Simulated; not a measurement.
# The hydrogen interstitial H_i (antibonding, by N) in GaN (P6_3mc) at charge +1, part 2 of 2

How does the lattice of GaN (P6_3mc) respond to H_i (antibonding, by N) at charge +1, and which states lie at the filling edge? The model is a cell of 72 host atoms with 1 H put in.

Plane-wave PAW DFT, r2SCAN; relaxation and single points of a defect supercell at fixed charge in a uniform background.

So far: The structure; Relaxing the atoms, r2SCAN.

### 2. Relaxing the atoms, r2SCAN (continued)

Level of this step: plane-wave PAW DFT, r2SCAN; relaxation of all atoms of a defect supercell at fixed charge in a uniform background; PAW set soft_1.

Step by step:

```csv
step,energy less that of the first step (eV),largest force component (eV/Å)
1,0.0000,4.1276
2,-2.1084,1.4594
3,-2.1590,8.0298
4,-2.6896,0.7011
5,-2.7040,0.0668
6,-2.7066,0.0536
7,-2.7073,0.0123
```

The atoms that moved most (Å, from the sites as typed, ahead of the random displacement, the mean shift of all atoms taken out):

```csv
atom,dx,dy,dz,length
H73,0.004,0.155,-0.032,0.159
Ga34,-0.134,0.018,0.081,0.158
Ga58,0.133,0.019,0.082,0.157
Ga33,0.005,-0.060,-0.143,0.155
N35,0.004,0.130,-0.041,0.137
N28,0.002,-0.052,-0.019,0.055
N64,0.016,0.001,0.036,0.040
N40,-0.009,0.000,0.036,0.037
```

The largest force component ends at 0.0123 eV/Å, within the tolerance of 0.02 eV/Å. The energy fell by 2.71 eV, counted from the randomly displaced start.

Neighbours of H73 at the end:

```csv
atom,distance (Å)
N35,1.034
Ga58,2.017
Ga34,2.026
Ga33,2.067
N67,2.258
N43,2.272
Ga66,2.700
N36,2.704
N60,2.706
Ga65,2.731
Ga41,2.732
```

### 3. Levels and charges at this geometry

The relaxed structure is kept and the sampling changed to a 2×2×2 shifted mesh. This run also reports how far each state near the gap is spread.

The sampling is now a 2×2×2 shifted mesh.

qp1.point/input.yaml

```yaml
crystal:
  checkpoint: "../qp1.relax.run"
  host: checkpoint
total_charge: 1
basis:
  ecutwfc: 500
  xc_grid: 2
hamiltonian:
  xc: r2scan
  pseudopotentials: { kind: paw, paw: { folder: soft_1 } }
kpoints:
  mp_grid: { grid: [2, 2, 2], shift: [0.5, 0.5, 0.5] }
scf:
  occupations: { method: fermi_dirac, width: 0.01 }
  max_iter: 100
output:
  forces: true
  eigenvalues: true
  charged_corrections:
    epsilon: [5.83, 5.83, 6.02]
    static_epsilon: [10.1, 10.1, 11.19]
    defect_position: [0.614274, 0.561881, 0.405413]
  eigenstates: { localisation: true }
  populations: true
  band_densities: [{ bands: [v1, v1] }, { bands: [c1, c1] }]
  write_density: true
  write_potential: true
  volumetric_format: npy
  elf: true
checkpoint:
  read: "../qp1.relax.run"
  write: "../qp1.point.run"
  compress: false
  write_wavefunctions: false
  write_every: 100000
```

The run is started by

```bash
dft run input.yaml --threads 8 --pin off --max-ram 15073MiB --backend cpu --events-out ev --progress --plain --runs-dir out
```

Numbers of over 12 decimals in the logs are rounded to 6 here.

The log of the run:

```text
[...]
crystal.checkpoint: the structure is that of <dir>, a `relax` run, at its step 7: its result, under r2scan at a charge of 1 e; 73 atoms read, 0 with a starting moment; crystal.structure_sha256 for this input is
[...]
Crystal: 73 atoms, lattice volume = 782.547 Å³
Basis set: ecut = 500 eV, 19861 PW (Γ), exchange–correlation on 144×144×150 points (8 copies of the dense FFT grid, shifted against one another)
Bands: 397, of which v1, the nominal top of the filled ones, is band 324 counted from 1 (323 counted from 0)
Symmetry: 1 space group operations
[...]
k-points: 4 of 8 (time reversal used)
[...]
Stability of the state it starts from, as read at its close in the unpolarized treatment: not read negative (Ritz values of 1 − χ₀K, real part plus size of imaginary part, from 1.1 to 1.3, by its mixing steps under no symmetry)
[...]
SCF iter   7: F=-150375.002176 eV  HF=-150375.002176 eV  |F-HF|=2.33e-8  |Δ(HF+E_count)|=   4.94e-8  Δρ=2.47e-6  dr2=4.18e-8  dr2_τ=6.19e-9  ethr=1.54e-11  ⟨swp⟩=7.5  Hψ=11066  notcnv=0
SCF 1 converged in 7 iterations: F = -150375.002176 eV  dr2 = 4.18e-8
[...]
SCF converged after 7 iterations
Free energy (F): -150375.002176 eV
[...]
Internal energy: -150375.002176 eV  (E = F + TS)
E sigma→0 (E₀):  -150375.002176 eV
Fermi energy:    11.863667 eV
[...]
--- Forces (eV/Å), atoms counted from 1 ---
  atom   1  Ga    -0.00736870    -0.00050057     0.00176387
  atom   2  Ga     0.00549122    -0.00834520     0.00312669
  [... 30 atoms left out ...]
  atom  33  Ga    -0.00732192     0.00982124    -0.00817431
  atom  34  Ga     0.01195766    -0.00093211    -0.00788097
  atom  35  N     -0.06119268     0.13841907    -0.07616864
  atom  36  N     -0.00826142     0.00917301    -0.00750136
  [... 6 atoms left out ...]
  atom  43  N      0.01160251    -0.01911469    -0.00638999
  [... 14 atoms left out ...]
  atom  58  Ga     0.02525412     0.01925254     0.00893076
  [... 1 atom left out ...]
  atom  60  N     -0.02103160    -0.00634497    -0.00566156
  [... 5 atoms left out ...]
  atom  66  Ga     0.01636607    -0.00704000     0.00478042
  atom  67  N      0.05824800    -0.01101096     0.02820771
  [... 5 atoms left out ...]
  atom  73  H     -0.02553299    -0.13875496     0.02451159
  max |Σ_I F_I| component: 4.35e-3 eV/Å
[...]
F Makov-Payne    = n/a  (the rows are of the electrons' constant alone; dft place-levels tells what screens the charge)
[...]
--- Band table (eV) ---
[...]
[... further k-points left out ...]
--- Löwdin populations: 73 sites ---
  site symbol       q [e]
     0     Ga     12.1235
     1     Ga     12.1238
  [... 30 atoms left out ...]
    32     Ga     12.1198
    33     Ga     12.1194
    34      N      5.8016
    35      N      5.8278
  [... 6 atoms left out ...]
    42      N      5.8296
  [... 14 atoms left out ...]
    57     Ga     12.1192
  [... 1 atom left out ...]
    59      N      5.8279
  [... 5 atoms left out ...]
    65     Ga     12.1367
    66      N      5.8298
  [... 5 atoms left out ...]
    72      H      0.6886
  spilling = 0.001730 (of n_electrons = 648.000000)
--- Band densities, each state counted as filled ---
  window                                       electrons  max residual (eV)  cut levels
  bands: [v1, v1]                               2.000000             1.2e-9           0
  bands: [c1, c1]                               2.000000             1.4e-4           0
```

Run time: 78 s. Hardware: 8 threads of Arm Neoverse V2, shared host; peak memory 7 GiB.

Under r2SCAN at a 2×2×2 shifted mesh the largest force component on this structure is 0.14 eV/Å, so it isn't at rest in these settings.

From eigenstates.tsv, first k-point; energies on the run's zero. The participation number counts the atoms that a state is spread over, of 73; bands count from 0.

```csv
spin,band,energy (eV),occupation,participation,largest share on,share
both,318,9.499,2.00,39.3,N71,0.05
both,319,9.540,2.00,42.2,N31,0.05
both,320,9.560,2.00,47.7,N47,0.03
both,321,9.606,2.00,43.7,N12,0.04
both,322,9.819,2.00,46.1,N55,0.03
both,323,9.889,2.00,44.7,N23,0.04
both,324,14.264,0.00,63.5,Ga26,0.04
both,325,14.899,0.00,27.3,Ga26,0.13
both,326,15.096,0.00,62.1,Ga33,0.03
both,327,15.164,0.00,64.0,N19,0.03
both,328,15.217,0.00,65.1,Ga34,0.03
```

Under r2SCAN at the first k-point of a 2×2×2 shifted mesh, the highest filled state is spread over 45 of 73 atoms, and the lowest empty one, 4.38 eV above it, is spread over 63 of 73 atoms.

Löwdin populations of the atoms near the centre, and their excess over far atoms of the same element, which can also hold differences between inequivalent host sites (the log counts sites from 0):

```csv
atom,distance from the centre (Å),electrons,excess
H73,0.16,0.689,-
N35,0.88,5.802,-0.024
Ga34,1.99,12.119,-0.006
Ga58,2.00,12.119,-0.007
Ga33,2.01,12.120,-0.006
N67,2.37,5.830,0.004
N43,2.37,5.830,0.004
N36,2.71,5.828,0.002
```

Smooth density of the highest filled band in the ac plane at fractional y = 0.562, through the centre, with atoms of Ga and N and H within 0.45 Å of it.

Values in units of 1e-2 Å⁻³, 13 rows by 16 columns, each cell a mean:
```
0.3 0.3 0.3 0.2 0.6 0.4 0.2 0.4 0.1 0.4 0.4 0.1 0.4 0.2 0.4 0.6
0.1 0.0 0.0 0.1 0.2 0.2 0.0 0.0 0.0 0.1 0.2 0.0 0.0 0.0 0.1 0.2
0.0 0.0 0.0 0.0 0.0 0.0 0.0 0.0 0.0 0.0 0.0 0.0 0.0 0.1 0.0 0.0
0.5 1.5 1.7 0.6 0.0 0.2 1.3 1.5 1.0 0.1 0.1 0.8 1.3 1.6 0.2 0.0
0.4 1.0 1.1 0.4 0.0 0.2 0.7 0.7 0.6 0.1 0.1 0.5 0.6 0.8 0.2 0.0
0.0 0.0 0.0 0.0 0.0 0.0 0.0 0.1 0.0 0.0 0.0 0.0 0.1 0.0 0.0 0.0
0.1 0.4 0.4 0.1 0.1 0.1 0.2 0.3 0.0 0.0 0.0 0.0 0.3 0.2 0.1 0.1
0.1 0.0 0.0 0.1 0.2 0.1 0.0 0.0 0.0 0.1 0.1 0.0 0.0 0.0 0.1 0.2
0.0 0.0 0.0 0.0 0.0 0.0 0.0 0.0 0.0 0.0 0.0 0.0 0.0 0.0 0.0 0.0
0.2 0.3 0.4 0.2 0.0 0.1 0.3 0.2 0.3 0.1 0.1 0.2 0.2 0.4 0.1 0.0
0.6 2.1 2.4 0.7 0.1 0.3 1.7 2.0 1.3 0.1 0.1 1.1 1.8 2.0 0.3 0.1
0.1 0.1 0.1 0.1 0.0 0.0 0.1 0.1 0.1 0.0 0.0 0.1 0.1 0.1 0.0 0.0
0.1 0.7 0.7 0.1 0.1 0.1 0.3 0.9 0.1 0.1 0.1 0.1 0.9 0.3 0.1 0.1
```
Columns run along a (9.4 Å), rows up along c (10.2 Å). Atoms in or near the plane, at fractional coordinates: Ga at (0.11, 0.50), N at (0.11, 0.19), Ga at (0.11, 0.00), N at (0.11, 0.69), Ga at (0.43, 0.51), N at (0.44, 0.19), Ga at (0.44, 0.00), N at (0.44, 0.69), Ga at (0.79, 0.51), N at (0.78, 0.19), Ga at (0.78, 0.00), N at (0.78, 0.69), H at (0.62, 0.40).

Smooth density of the lowest empty band in the ac plane at fractional y = 0.562, through the centre, with atoms of Ga and N and H within 0.45 Å of it.

Ten even steps from '_' (-1.14 × 1e-2 Å⁻³) to '@' (3.43 × 1e-2 Å⁻³), each cell a mean:
```
::::::::::::::::::::::::::::::::::::::::..::::::::::
::::::--::::::::::::::::::::::::::::::::::::::::::::
::::::::::::::::::::::::::::::::::::::::::::::::::::
::::::::::::::::::::::::::::::::::::::::::::::::::::
::::::::::::------::::::::::::------::::::::::::----
::::::--::::::----::::----::::----::::::--::::::----
::--++**==::::::::::==****--::::::::::++**++--::::::
::--##%%++::::::::::++@@@@==::::::::--**@@##--::::::
::::==++--::::::::::--++++--::::::::::==++==::::::::
::::::::::::::----::::::::::::::::::::::::::::::--::
----::::------------::::------::::::----::::--------
::--..__::--::::::--::__::----::::::----____::--::::
::::::::::::::::::::::::::--::::::::::--::::::::::::
::::------::::::::::::------::------::------::::::::
::::::--::::::::::::::--------====--------::::::::::
::::::::::::::::::::::::::----====----::::::::::::::
::::::::::::------::::::::::--====----::::::::::----
::::----::::::----::::----::::------::------::::----
::--**##++::::::::::==##@@==::::--::--**@@++--::::::
::--**##++--::::::::==##@@++::::::::--##%%++--::::::
::::--==--::::::::::--====--::::::::::--==--::::::::
::::::::::::::::::::::::::::::::::::::::::::::::::::
::--::::::--::::::----::::----::::::--::::::----::::
::::....::::::::::::::....--::::::::--::__::--::::::
```
Columns run along a (9.4 Å), rows up along c (10.2 Å). Atoms in or near the plane, at fractional coordinates: Ga at (0.11, 0.50), N at (0.11, 0.19), Ga at (0.11, 0.00), N at (0.11, 0.69), Ga at (0.43, 0.51), N at (0.44, 0.19), Ga at (0.44, 0.00), N at (0.44, 0.69), Ga at (0.79, 0.51), N at (0.78, 0.19), Ga at (0.78, 0.00), N at (0.78, 0.69), H at (0.62, 0.40).

Valence density in the ac plane at fractional y = 0.562, through the centre, with atoms of Ga and N and H within 0.45 Å of it. It is the smooth field of the valence electrons, not physical close to the nuclei.

Values in e/Å³, 13 rows by 16 columns, each cell a mean:
```
 0  5  5  0  0  0  3  9  1  0  0  1  9  3  0  0
 0  0  0  0  0  0  0  0  0  0  0  0  0  0  0  0
 0  0  0  0  0  0  0  0  0  0  0  0  0  0  0  0
 1  2  2  1  0  0  2  3  1  0  0  1  3  2  0  0
 0  2  2  0  0  0  1  2  1  0  0  1  2  1  0  0
 0  2  2  0  0  0  3  4  0  0  0  0  4  3  0  0
 1 15 15  1  0  0 11 17  1  0  0  1 17 11  0  0
 0  1  1  0  0  0  0  0  0  1  1  0  0  0  0  0
 0  0  0  0  0  0  0  0  0  0  0  0  0  0  0  0
 0  1  1  0  0  0  1  1  1  0  0  0  1  1  0  0
 1  3  3  1  0  0  2  3  1  0  0  1  3  2  0  0
 0  1  1  0  0  0  1  1  0  0  0  0  1  1  0  0
 0 11 11  0  0  0  5 17  1  0  0  1 17  5  0  0
```
Columns run along a (9.4 Å), rows up along c (10.2 Å). Atoms in or near the plane, at fractional coordinates: Ga at (0.11, 0.50), N at (0.11, 0.19), Ga at (0.11, 0.00), N at (0.11, 0.69), Ga at (0.43, 0.51), N at (0.44, 0.19), Ga at (0.44, 0.00), N at (0.44, 0.69), Ga at (0.79, 0.51), N at (0.78, 0.19), Ga at (0.78, 0.00), N at (0.78, 0.69), H at (0.62, 0.40).

From the caveats of place-levels on the r2SCAN run of this state at a 2×2×2 shifted mesh, each cut to its opening words:

- charge +1: it parts from the run at its places by a charge that spreads by about 3.5 Å along one vector (1.4 Å or more is wide), by its potential at epsilon [5.83, 5.83, [...]

### 4. What came out

```json
{"charge": "+1", "total moment": "none, the run has no spin polarisation", "energy gained in the first finished relaxation of this state as set up": "2.71 eV, from the start as set up", "largest displacement from the places given at the start": "0.16 Å", "neighbours of H73": "N 1.03, Ga 2.02, Ga 2.03, Ga 2.07, N 2.26, N 2.27 Å", "highest filled state at the first k-point": "spread over 45 of 73 atoms", "lowest empty state at the first k-point": "4.38 eV above it, spread over 63 of 73 atoms"}
```

**Reading.** At charge +1 the cell relaxes by 2.71 eV from its start (a figure that depends in part on that start) in its first finished relaxation; after the last one (r2SCAN) atoms stand up to 0.16 Å from the places given at the start; at the first k-point the highest filled state is spread over 45 of 73 atoms and the lowest empty one lies 4.38 eV above it. place-levels (r2SCAN) holds charge +1 at 0 μB, and puts (+1/0) at 2.71 eV above the valence top, with a gap of 2.67 eV. The energy fell by 2.707 eV from the randomly displaced start; against the sites as typed, H73 ends farthest off, by 0.16 Å, once the mean shift is taken out. Against a neutral run at the same places, place-levels reads the difference in charge as wide (3.51 Å where it is widest against the cell, wide from 1.41 Å); the carrier so read can be that of either run. Limits: r2SCAN makes the gap too small and tends to spread out bound carriers; force components of up to 0.14 eV/Å remain in a run at the final settings.

[Logs are printed without paths, hosts, clocks, repeated set-up lines and the standing remarks that a program may print on its own settings, such as how far it seeks lower states.]

[Hosts, paths, dates, database ids (printed as entryN), source tags and the programs' standing remarks are cut or masked in the printed files.]

[A defect's name tells the site on which it was built; relaxed atoms can leave that site.]

[For some hosts the program warned that the k-mesh of the response run may be too coarse for force constants and the static dielectric constant; such warnings are not shown here.]
